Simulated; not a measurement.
## H_i (8-fold void) in SiO2 (P3_221), charge +1

How does the lattice of SiO2 (P3_221) respond to H_i (8-fold void) at charge +1, and which states lie at the filling edge? The model is a cell of 72 host atoms with 1 H put in.

Method: plane-wave PAW DFT, PBEsol; relaxation and single points of a defect supercell at fixed charge in a uniform background.

### 1. Starting point

The cell holds 73 atoms: 24 Si, 48 O and 1 H. Cell: a = 9.896 Å, b = 9.896 Å, c = 10.882 Å, α = 90.0°, β = 90.0°, γ = 120.0°. It derives from SiO2 (space group P3_221). Nearest the centre at fractional (1.000, 0.174, 0.417): H73 at 0.00 Å, O53 at 2.28 Å, O4 at 2.28 Å, O59 at 2.28 Å, O7 at 2.28 Å, O15 at 2.39 Å, O45 at 2.39 Å, Si11 at 2.48 Å. The cell carries charge +1.

The host's dielectric constants go in as inputs: (2.49, 2.49, 2.52) for the electrons alone, (4.62, 4.62, 4.85) with the ions, from a response run on this crystal (DFPT, PBEsol) at that run's own cell.

The cell's shortest repeat is 9.9 Å.

### 2. Relaxation, PBEsol

Each atom starts 0.05 Å or so off its site in a random direction: a symmetric start keeps its symmetry, and would miss off-centre moves and Jahn–Teller distortions. Forces are taken at one point at (¼, ¼, ¼). The cell holds 1 electron fewer than the neutral one, with a uniform background that keeps it neutral on the whole.

qp1.relax/input.yaml reads:

```yaml
crystal:
  lattice:
    - [9.89597334, 0.0, 0.0]
    - [-4.94798667, 8.57016431, 0.0]
    - [0.0, 0.0, 10.88247842]
  atoms:
    - { symbol: Si, position: [0.0, 0.23518716, 0.16666667] }
    - { symbol: Si, position: [0.26481284, 0.26481284, 0.0] }
    - { symbol: Si, position: [0.23518716, 0.0, 0.33333333] }
    - { symbol: O, position: [0.0728039, 0.36653248, 0.27390324] }
    - { symbol: O, position: [0.29372858, 0.4271961, 0.44056991] }
    - { symbol: O, position: [0.13346752, 0.20627142, 0.10723658] }
    - { symbol: O, position: [0.20627142, 0.13346752, 0.39276342] }
    - { symbol: O, position: [0.4271961, 0.29372858, 0.05943009] }
    - { symbol: O, position: [0.36653248, 0.0728039, 0.22609676] }
    - { symbol: Si, position: [0.0, 0.23518716, 0.66666667] }
    - { symbol: Si, position: [0.26481284, 0.26481284, 0.5] }
    - { symbol: Si, position: [0.23518716, 0.0, 0.83333333] }
    - { symbol: O, position: [0.0728039, 0.36653248, 0.77390324] }
    - { symbol: O, position: [0.29372858, 0.4271961, 0.94056991] }
    - { symbol: O, position: [0.13346752, 0.20627142, 0.60723658] }
    - { symbol: O, position: [0.20627142, 0.13346752, 0.89276342] }
    - { symbol: O, position: [0.4271961, 0.29372858, 0.55943009] }
    - { symbol: O, position: [0.36653248, 0.0728039, 0.72609676] }
    - { symbol: Si, position: [0.0, 0.73518716, 0.16666667] }
    - { symbol: Si, position: [0.26481284, 0.76481284, 0.0] }
    - { symbol: Si, position: [0.23518716, 0.5, 0.33333333] }
    - { symbol: O, position: [0.0728039, 0.86653248, 0.27390324] }
    - { symbol: O, position: [0.29372858, 0.9271961, 0.44056991] }
    - { symbol: O, position: [0.13346752, 0.70627142, 0.10723658] }
    - { symbol: O, position: [0.20627142, 0.63346752, 0.39276342] }
    - { symbol: O, position: [0.4271961, 0.79372858, 0.05943009] }
    - { symbol: O, position: [0.36653248, 0.5728039, 0.22609676] }
    - { symbol: Si, position: [0.0, 0.73518716, 0.66666667] }
    - { symbol: Si, position: [0.26481284, 0.76481284, 0.5] }
    - { symbol: Si, position: [0.23518716, 0.5, 0.83333333] }
    - { symbol: O, position: [0.0728039, 0.86653248, 0.77390324] }
    - { symbol: O, position: [0.29372858, 0.9271961, 0.94056991] }
    - { symbol: O, position: [0.13346752, 0.70627142, 0.60723658] }
    - { symbol: O, position: [0.20627142, 0.63346752, 0.89276342] }
    - { symbol: O, position: [0.4271961, 0.79372858, 0.55943009] }
    - { symbol: O, position: [0.36653248, 0.5728039, 0.72609676] }
    - { symbol: Si, position: [0.5, 0.23518716, 0.16666667] }
    - { symbol: Si, position: [0.76481284, 0.26481284, 0.0] }
    - { symbol: Si, position: [0.73518716, 0.0, 0.33333333] }
    - { symbol: O, position: [0.5728039, 0.36653248, 0.27390324] }
    - { symbol: O, position: [0.79372858, 0.4271961, 0.44056991] }
    - { symbol: O, position: [0.63346752, 0.20627142, 0.10723658] }
    - { symbol: O, position: [0.70627142, 0.13346752, 0.39276342] }
    - { symbol: O, position: [0.9271961, 0.29372858, 0.05943009] }
    - { symbol: O, position: [0.86653248, 0.0728039, 0.22609676] }
    - { symbol: Si, position: [0.5, 0.23518716, 0.66666667] }
    - { symbol: Si, position: [0.76481284, 0.26481284, 0.5] }
    - { symbol: Si, position: [0.73518716, 0.0, 0.83333333] }
    - { symbol: O, position: [0.5728039, 0.36653248, 0.77390324] }
    - { symbol: O, position: [0.79372858, 0.4271961, 0.94056991] }
    - { symbol: O, position: [0.63346752, 0.20627142, 0.60723658] }
    - { symbol: O, position: [0.70627142, 0.13346752, 0.89276342] }
    - { symbol: O, position: [0.9271961, 0.29372858, 0.55943009] }
    - { symbol: O, position: [0.86653248, 0.0728039, 0.72609676] }
    - { symbol: Si, position: [0.5, 0.73518716, 0.16666667] }
    - { symbol: Si, position: [0.76481284, 0.76481284, 0.0] }
    - { symbol: Si, position: [0.73518716, 0.5, 0.33333333] }
    - { symbol: O, position: [0.5728039, 0.86653248, 0.27390324] }
    - { symbol: O, position: [0.79372858, 0.9271961, 0.44056991] }
    - { symbol: O, position: [0.63346752, 0.70627142, 0.10723658] }
    - { symbol: O, position: [0.70627142, 0.63346752, 0.39276342] }
    - { symbol: O, position: [0.9271961, 0.79372858, 0.05943009] }
    - { symbol: O, position: [0.86653248, 0.5728039, 0.22609676] }
    - { symbol: Si, position: [0.5, 0.73518716, 0.66666667] }
    - { symbol: Si, position: [0.76481284, 0.76481284, 0.5] }
    - { symbol: Si, position: [0.73518716, 0.5, 0.83333333] }
    - { symbol: O, position: [0.5728039, 0.86653248, 0.77390324] }
    - { symbol: O, position: [0.79372858, 0.9271961, 0.94056991] }
    - { symbol: O, position: [0.63346752, 0.70627142, 0.60723658] }
    - { symbol: O, position: [0.70627142, 0.63346752, 0.89276342] }
    - { symbol: O, position: [0.9271961, 0.79372858, 0.55943009] }
    - { symbol: O, position: [0.86653248, 0.5728039, 0.72609676] }
    - { symbol: H, position: [1.0, 0.173757, 0.416667] }
  host:
    repeats: [2, 2, 2]
    atoms:
      - { symbol: Si, position: [0.0, 0.47037431, 0.33333333] }
      - { symbol: Si, position: [0.52962569, 0.52962569, 0.0] }
      # ... 7 more atoms of the perfect host
total_charge: 1
basis:
  ecutwfc: 420
  xc_grid: 2
hamiltonian:
  xc: pbesol
kpoints:
  mp_grid: { grid: [1, 1, 1], shift: [0.25, 0.25, 0.25] }
scf:
  occupations: { method: fixed }
  max_iter: 80
output:
  forces: true
  charged_corrections:
    epsilon: [2.49, 2.49, 2.52]
    static_epsilon: [4.62, 4.62, 4.85]
    defect_position: [1.0, 0.173757, 0.416667]
relax:
  f_tol: 0.02
  max_steps: 80
  random_displacement: { amplitude: 0.05, seed: 1088 }
checkpoint:
  write: "../qp1.relax.run"
  compress: false
  write_wavefunctions: true
  write_every: 100000
```

Command:

```sh
dft run input.yaml --threads 8 --pin off --max-ram 22609MiB --backend cpu --events-out ev --progress --plain --runs-dir out
```

Numbers of over 12 decimals in the logs are rounded to 6 here.

Output:

```text
[... repeated set-up lines and file paths are left out, and long positions are rounded to six places ...]
Engine: dft, aarch64-unknown-linux-gnu
Pseudopotentials: kind: paw
Pseudopotential: Si, paw, valence charge 4, recommended cutoff 420 eV (normal), Si.paw
Pseudopotential: O, paw, valence charge 6, recommended cutoff 420 eV (normal), O.paw
Pseudopotential: H, paw, valence charge 1, recommended cutoff 420 eV (normal), H.paw
Functional definition: PBEsol
  exchange = pbesol_x
  correlation = pbesol_c
Crystal: 73 atoms, lattice volume = 922.944 Å³
Basis set: ecut = 420 eV, 18049 PW (Γ), exchange–correlation on 144×144×150 points (8 copies of the dense FFT grid, shifted against one another)
Bands: 265, of which v1, the nominal top of the filled ones, is band 192 counted from 1 (191 counted from 0)
Symmetry: 1 space group operations
k-points: 1
Non-local potential: Si, projectors of the file, l = 0: 2, l = 1: 2, l = 2: 2
Non-local potential: O, projectors of the file, l = 0: 2, l = 1: 2, l = 2: 1
Non-local potential: H, projectors of the file, l = 0: 2, l = 1: 1
PAW form: soft (Blöchl's): semilocal exchange-correlation on the pseudo side does not see the compensation charge
PAW frozen core: Si, regenerated for the run's functional, and the local potential with it (the file was generated under x = pbe(κ = 0.804, μ = 0.219515), c = pbe(β = 0.066725))
PAW frozen core: O, regenerated for the run's functional, and the local potential with it (the file was generated under x = pbe(κ = 0.804, μ = 0.219515), c = pbe(β = 0.066725))
PAW one-centre angular grid: Si, 110 points (default); XC on 64 Gauss nodes
PAW one-centre angular grid: O, 110 points (default); XC on 64 Gauss nodes
PAW one-centre angular grid: H, 110 points (default); XC on 64 Gauss nodes
Initial density: superposition of atomic densities (neutral atoms scaled as one to the charged cell's electrons: chi_scale 0, normalization atom), corrected by the library's trained network
Initial wavefunctions: pseudopotential atomic-orbital guess
Functional: x = pbesol(κ = 0.804, μ = 0.123457), c = pbesol(β = 0.046)
SCF iter   1: F=—  HF=-41933.647184 eV  |F-HF|=—  |Δ(HF+E_count)|=         —  Δρ=1.54e-2  dr2=4.83e0  ethr=1.77e-3  ⟨swp⟩=4.0  Hψ=958  notcnv=0  defer=71
preconditioner: auto → Resta (q_TF=auto, 2.357 Å⁻¹)  ε∞=3.1  [insulator: Δε(μ)=3.169 eV  Ē_g=16.668 eV  n_scr=212 (ndim 8)  ℏωp=24.0 eV  f_vac=0.116  ε∞_Penn≈3.1]
SCF iter   2: F=—  HF=-41932.247553 eV  |F-HF|=—  |Δ(HF+E_count)|=    1.40e0  Δρ=6.47e-3  dr2=9.30e-1  ethr=1.26e-3  ⟨swp⟩=3.0  Hψ=372  notcnv=0  defer=71
SCF iter   3: F=—  HF=-41931.989948 eV  |F-HF|=—  |Δ(HF+E_count)|=   2.58e-1  Δρ=3.91e-3  dr2=1.63e-1  ethr=2.42e-4  ⟨swp⟩=4.0  Hψ=321  notcnv=0  defer=71
SCF iter   4: F=—  HF=-41931.964857 eV  |F-HF|=—  |Δ(HF+E_count)|=   2.51e-2  Δρ=1.18e-3  dr2=1.48e-2  ethr=4.24e-5  ⟨swp⟩=3.0  Hψ=413  notcnv=0  defer=71
SCF iter   5: F=—  HF=-41931.962257 eV  |F-HF|=—  |Δ(HF+E_count)|=   2.60e-3  Δρ=6.48e-4  dr2=4.54e-3  ethr=3.85e-6  ⟨swp⟩=2.0  Hψ=371  notcnv=0  defer=71
SCF iter   6: F=—  HF=-41931.960158 eV  |F-HF|=—  |Δ(HF+E_count)|=   2.10e-3  Δρ=2.49e-4  dr2=7.09e-4  ethr=1.18e-6  ⟨swp⟩=2.0  Hψ=438  notcnv=0  defer=71
SCF iter   7: F=—  HF=-41931.960169 eV  |F-HF|=—  |Δ(HF+E_count)|=   1.07e-5  Δρ=1.22e-4  dr2=1.41e-4  ethr=1.85e-7  ⟨swp⟩=2.0  Hψ=370  notcnv=0  defer=71
SCF iter   8: F=—  HF=-41931.960166 eV  |F-HF|=—  |Δ(HF+E_count)|=   2.15e-6  Δρ=4.57e-5  dr2=2.83e-5  ethr=3.68e-8  ⟨swp⟩=2.0  Hψ=354  notcnv=0  defer=71
SCF iter   9: F=-41931.960170 eV  HF=-41931.960170 eV  |F-HF|=5.72e-7  |Δ(HF+E_count)|=   3.95e-6  Δρ=1.71e-5  dr2=2.89e-6  ethr=2.60e-9  ⟨swp⟩=4.0  Hψ=759  notcnv=0
SCF 1 converged in 9 iterations: F = -41931.960170 eV  dr2 = 2.89e-6
  greatest PAW one-centre occupation: 0.866 electrons in one spin orbital (limit 2), on the O atom at site 69 (counted from 0), in its partial waves of l = 0
relax step   1: F+E_penalty+E_count = -41931.96016979 eV  Δ(F+E_penalty+E_count) = +0.000e0 eV  max|allowed force component| = 5.527e0 eV/Å  Δτ_max = 0.0000 Å  (9 SCF iters, dr2 threshold 1.00e-5 eV, accepted)
[... the SCF cycles and remarks between the steps are left out from here to the last step ...]
relax step   2: F+E_penalty+E_count = -41933.96644837 eV  Δ(F+E_penalty+E_count) = -2.006e0 eV  max|allowed force component| = 3.601e0 eV/Å  Δτ_max = 0.1659 Å  (6 SCF iters, dr2 threshold 1.00e-4 eV, accepted)
relax step   3: F+E_penalty+E_count = -41935.48603718 eV  Δ(F+E_penalty+E_count) = -1.520e0 eV  max|allowed force component| = 9.849e-1 eV/Å  Δτ_max = 0.1952 Å  (7 SCF iters, dr2 threshold 1.00e-4 eV, accepted)
relax step   4: F+E_penalty+E_count = -41935.91581991 eV  Δ(F+E_penalty+E_count) = -4.298e-1 eV  max|allowed force component| = 1.527e0 eV/Å  Δτ_max = 0.1936 Å  (6 SCF iters, dr2 threshold 7.26e-5 eV, accepted)
relax step   5: F+E_penalty+E_count = -41936.42988502 eV  Δ(F+E_penalty+E_count) = -5.141e-1 eV  max|allowed force component| = 2.073e0 eV/Å  Δτ_max = 0.1951 Å  (6 SCF iters, dr2 threshold 1.00e-4 eV, accepted)
relax step   6: F+E_penalty+E_count = -41937.08083381 eV  Δ(F+E_penalty+E_count) = -6.509e-1 eV  max|allowed force component| = 2.573e0 eV/Å  Δτ_max = 0.1950 Å  (6 SCF iters, dr2 threshold 1.00e-4 eV, accepted)
relax step   7: F+E_penalty+E_count = -41937.82418235 eV  Δ(F+E_penalty+E_count) = -7.433e-1 eV  max|allowed force component| = 2.636e0 eV/Å  Δτ_max = 0.1948 Å  (5 SCF iters, dr2 threshold 1.00e-4 eV, accepted)
relax step   8: F+E_penalty+E_count = -41938.42095924 eV  Δ(F+E_penalty+E_count) = -5.968e-1 eV  max|allowed force component| = 2.012e0 eV/Å  Δτ_max = 0.1946 Å  (6 SCF iters, dr2 threshold 1.00e-4 eV, accepted)
relax step   9: F+E_penalty+E_count = -41938.39499210 eV  Δ(F+E_penalty+E_count) = +2.597e-2 eV  max|allowed force component| = 5.515e0 eV/Å  Δτ_max = 0.1985 Å  (6 SCF iters, dr2 threshold 1.00e-4 eV, rejected (line search))
relax step  10: F+E_penalty+E_count = -41938.67423485 eV  Δ(F+E_penalty+E_count) = -2.533e-1 eV  max|allowed force component| = 1.637e0 eV/Å  Δτ_max = 0.0992 Å  (8 SCF iters, accepted)
relax step  11: F+E_penalty+E_count = -41938.83815173 eV  Δ(F+E_penalty+E_count) = -1.639e-1 eV  max|allowed force component| = 1.409e-1 eV/Å  Δτ_max = 0.0970 Å  (5 SCF iters, dr2 threshold 1.00e-4 eV, accepted)
relax step  12: F+E_penalty+E_count = -41938.88752419 eV  Δ(F+E_penalty+E_count) = -4.937e-2 eV  max|allowed force component| = 1.675e-1 eV/Å  Δτ_max = 0.1500 Å  (7 SCF iters, dr2 threshold 1.24e-6 eV, accepted)
relax step  13: F+E_penalty+E_count = -41938.91409752 eV  Δ(F+E_penalty+E_count) = -2.657e-2 eV  max|allowed force component| = 2.503e-1 eV/Å  Δτ_max = 0.1954 Å  (7 SCF iters, dr2 threshold 1.75e-6 eV, accepted)
relax step  14: F+E_penalty+E_count = -41938.92608253 eV  Δ(F+E_penalty+E_count) = -1.199e-2 eV  max|allowed force component| = 3.066e-1 eV/Å  Δτ_max = 0.0976 Å  (5 SCF iters, dr2 threshold 6.27e-5 eV, accepted)
relax step  15: F+E_penalty+E_count = -41938.94559907 eV  Δ(F+E_penalty+E_count) = -1.952e-2 eV  max|allowed force component| = 1.099e-1 eV/Å  Δτ_max = 0.0868 Å  (4 SCF iters, dr2 threshold 9.40e-5 eV, accepted)
relax step  16: F+E_penalty+E_count = -41938.95032467 eV  Δ(F+E_penalty+E_count) = -4.726e-3 eV  max|allowed force component| = 1.352e-1 eV/Å  Δτ_max = 0.0420 Å  (7 SCF iters, dr2 threshold 1.55e-6 eV, accepted)
relax step  17: F+E_penalty+E_count = -41938.95177355 eV  Δ(F+E_penalty+E_count) = -1.449e-3 eV  max|allowed force component| = 6.906e-2 eV/Å  Δτ_max = 0.0166 Å  (5 SCF iters, dr2 threshold 2.35e-6 eV, accepted)
relax step  18: F+E_penalty+E_count = -41938.95198287 eV  Δ(F+E_penalty+E_count) = -2.093e-4 eV  max|allowed force component| = 3.829e-2 eV/Å  Δτ_max = 0.0160 Å  (5 SCF iters, dr2 threshold 1.24e-6 eV, accepted)
SCF iter   1: F=—  HF=-41938.953928 eV  |F-HF|=—  |Δ(HF+E_count)|=         —  Δρ=5.39e-4  dr2=1.46e-3  ethr=3.92e-6  ⟨swp⟩=5.0  Hψ=621  notcnv=0  defer=71
SCF iter   2: F=—  HF=-41938.953610 eV  |F-HF|=—  |Δ(HF+E_count)|=   3.18e-4  Δρ=2.87e-4  dr2=4.03e-4  ethr=3.80e-7  ⟨swp⟩=2.0  Hψ=274  notcnv=0  defer=71
SCF iter   3: F=—  HF=-41938.953537 eV  |F-HF|=—  |Δ(HF+E_count)|=   7.31e-5  Δρ=5.73e-5  dr2=2.08e-5  ethr=1.05e-7  ⟨swp⟩=2.0  Hψ=380  notcnv=0  defer=69
SCF iter   4: F=—  HF=-41938.952399 eV  |F-HF|=—  |Δ(HF+E_count)|=   1.14e-3  Δρ=1.74e-5  dr2=1.85e-6  ethr=5.42e-9  ⟨swp⟩=3.0  Hψ=390  notcnv=0  defer=69
SCF iter   5: F=—  HF=-41938.952399 eV  |F-HF|=—  |Δ(HF+E_count)|=   4.00e-7  Δρ=5.13e-6  dr2=2.19e-7  ethr=4.82e-10  ⟨swp⟩=3.0  Hψ=388  notcnv=0  defer=69
SCF iter   6: F=-41938.952399 eV  HF=-41938.952399 eV  |F-HF|=2.77e-8  |Δ(HF+E_count)|=   1.15e-7  Δρ=3.14e-6  dr2=7.19e-8  ethr=2.60e-11  ⟨swp⟩=5.0  Hψ=891  notcnv=0
SCF 19 converged in 6 iterations: F = -41938.952399 eV  dr2 = 7.19e-8
relax step  19: F+E_penalty+E_count = -41938.95239925 eV  Δ(F+E_penalty+E_count) = -4.164e-4 eV  max|allowed force component| = 1.009e-2 eV/Å  Δτ_max = 0.0092 Å  (6 SCF iters, accepted)
NSCF: frozen V_eff on 1 k-points
the band table was solved once a step of the walk had ended and its energy, with any forces and stress, was formed, with the checks that follow a solve (1437 applications of the Hamiltonian). They found nothing against the state; [...]
SCF converged after 6 iterations
Free energy (F): -41938.952399 eV
Harris-Foulkes:  -41938.952399 eV  (|F-HF|=2.77e-8)
Internal energy: -41938.952399 eV  (E = F + TS)
E sigma→0 (E₀):  -41938.952399 eV
Fermi energy:    2.321954 eV
--- Per-component energies (eV) ---
  E_band       = -1730.868215
  E_kinetic    = 9617.628263
  E_local      = -23731.728946  (includes V_loc(G=0)·N_el)
  E_nonlocal   = 2901.681031
  E_hartree    = 8481.147256
  E_xc         = -4835.105964
  E_vxc        = -5645.495669  (∫ρ·V_xc dr)
  E_paw        = -19340.369419  (= ΣΔE_a)
  E_vpaw       = -1835.367075  (= ΣTr[D̂ρ^β])
  E_aug_tail   = 0.123212  (compensation charges beyond the density's cutoff)
  E_ewald      = -15034.779109
  E_core_change = 2.451275  (= ΣΔE_core)
  E_smearing   = -0.000000  (= −TS)
  E_closure    = -0.000000  (closes the sum)
  E_deformation_potential = 11.728526  (in the stress; not in F)
  Σ components = -41938.952399   (vs F -41938.952399, Δ=0.00e0)
--- Forces (eV/Å), atoms counted from 1 ---
  atom   1  Si     0.00099480    -0.00057265    -0.00005946
  atom   2  Si     0.00030142     0.00122839    -0.00021659
  [... 1 atom left out ...]
  atom   4  O      0.00039880     0.00260500     0.00024104
  atom   5  O     -0.00139859     0.00202181     0.00078588
  [... 1 atom left out ...]
  atom   7  O      0.00238623     0.00322709     0.00009918
  [... 3 atoms left out ...]
  atom  11  Si    -0.00167863    -0.00288296    -0.00029130
  [... 3 atoms left out ...]
  atom  15  O      0.00181590     0.00067328    -0.00040863
  [... 23 atoms left out ...]
  atom  39  Si     0.00003627     0.00156844    -0.00219869
  [... 5 atoms left out ...]
  atom  45  O      0.00239699     0.00049292     0.00268992
  [... 7 atoms left out ...]
  atom  53  O     -0.00020607    -0.00102125     0.00057632
  [... 5 atoms left out ...]
  atom  59  O     -0.01004649    -0.01009103     0.00103224
  [... 13 atoms left out ...]
  atom  73  H      0.00695665    -0.00212980    -0.00452261
  max |Σ_I F_I| component: 3.42e-5 eV/Å
--- Charged-cell corrections in eV (Makov–Payne, q = +1.000 e, ε = [4.620, 4.620, 4.850]) ---
  F (periodic)     = -41938.952399  (uncorrected; the corrections below are reported, never added to it)
  E_corr1          = +0.447357  (monopole, q²α_M/2ε̄L, of the cell on which ε is isotropic)
  F Makov-Payne    = -41938.505043  (F + E_corr1; no measured alignment; for a localised charge, not one spread in a band: unchecked)
  no potential alignment in this run, which stands beside a crystal: run the host's input off dft write-host-input, and read the two finished runs by dft place-levels (neither reads a slab, a wire or a sheet, whose cell leaves a vacuum)
--- Band table (eV) ---
  k-point 0: bands = ["-17.9716", "-16.7611", "-16.6810", "-16.5947", [... 257 left out ...] "13.9813", "14.0361", "14.0794", "14.1396"]
--- Relaxed structure (19 steps of the walk, 18 accepted, 0 SCFs on fresh bases) ---
  F+E_penalty+E_count = -41938.95239925 eV   max|allowed force component| = 1.009e-2 eV/Å
  atoms:
    - { symbol: Si, position: [4.074587118352291e-5, 0.248910, 0.157412] }
    - { symbol: Si, position: [0.267669, 0.272239, -0.006776] }
    [... 1 atom left out ...]
    - { symbol: O, position: [0.069391, 0.371826, 0.270212] }
    - { symbol: O, position: [0.285431, 0.411907, 0.433658] }
    [... 1 atom left out ...]
    - { symbol: O, position: [0.157053, 0.103300, 0.404033] }
    [... 3 atoms left out ...]
    - { symbol: Si, position: [0.249613, 0.252896, 0.501576] }
    [... 3 atoms left out ...]
    - { symbol: O, position: [0.131456, 0.210880, 0.615944] }
    [... 23 atoms left out ...]
    - { symbol: Si, position: [0.747079, 0.006058, 0.325766] }
    [... 5 atoms left out ...]
    - { symbol: O, position: [0.868801, 0.081557, 0.215397] }
    [... 7 atoms left out ...]
    - { symbol: O, position: [0.931166, 0.302085, 0.562515] }
    [... 5 atoms left out ...]
    - { symbol: O, position: [0.845071, 0.943776, 0.424797] }
    [... 13 atoms left out ...]
    - { symbol: H, position: [0.966130, 0.006875, 0.416825] }
```

It took 1.8 min on 8 threads of Arm Neoverse V2, shared host; peak memory 1.6 GiB; 13 min of CPU time.

Relaxation path:

```tsv
step	energy less that of the first step (eV)	largest force component (eV/Å)
1	0.0000	5.5273
2	-2.0063	3.6012
3	-3.5259	0.9849
4	-3.9557	1.5268
5	-4.4697	2.0728
6	-5.1207	2.5732
7	-5.8640	2.6363
8	-6.4608	2.0119
9	-6.4348	5.5152
10	-6.7141	1.6366
11	-6.8780	0.1409
12	-6.9274	0.1675
13	-6.9539	0.2503
14	-6.9659	0.3066
15	-6.9854	0.1099
16	-6.9902	0.1352
17	-6.9916	0.0691
18	-6.9918	0.0383
19	-6.9922	0.0101
```

Relaxation step 9 was tried and not accepted.

The atoms that moved most (Å, from the sites as typed, ahead of the random displacement, the mean shift of all atoms taken out):

```tsv
atom	dx	dy	dz	length
H73	0.497	-1.429	0.009	1.513
O59	0.433	0.143	-0.165	0.485
O7	-0.331	-0.257	0.130	0.439
O69	-0.047	0.257	-0.153	0.303
O58	0.235	-0.114	0.142	0.298
O17	-0.018	-0.221	-0.131	0.257
O9	-0.191	0.111	0.109	0.246
O50	-0.231	-0.048	0.014	0.237
```

The largest force component ends at 0.0101 eV/Å, within the tolerance of 0.02 eV/Å. The energy fell by 6.99 eV, counted from the randomly displaced start.

Neighbours of H73 at the end:

```tsv
atom	distance (Å)
O59	1.041
O7	1.642
Si65	2.347
Si39	2.380
O71	2.533
O22	2.636
O45	2.644
Si3	2.706
```

Among the atoms that came to bonding distance: O59–H73 1.04 Å (from 2.28).

(Continued in part 2 of 2.)

[Logs are printed without paths, hosts, clocks, repeated set-up lines and the standing remarks that a program may print on its own settings, such as how far it seeks lower states.]

[Hosts, paths, dates, database ids (printed as entryN), source tags and the programs' standing remarks are cut or masked in the printed files.]

[A defect's name tells the site on which it was built; relaxed atoms can leave that site.]

[For some hosts the program warned that the k-mesh of the response run may be too coarse for force constants and the static dielectric constant; such warnings are not shown here.]
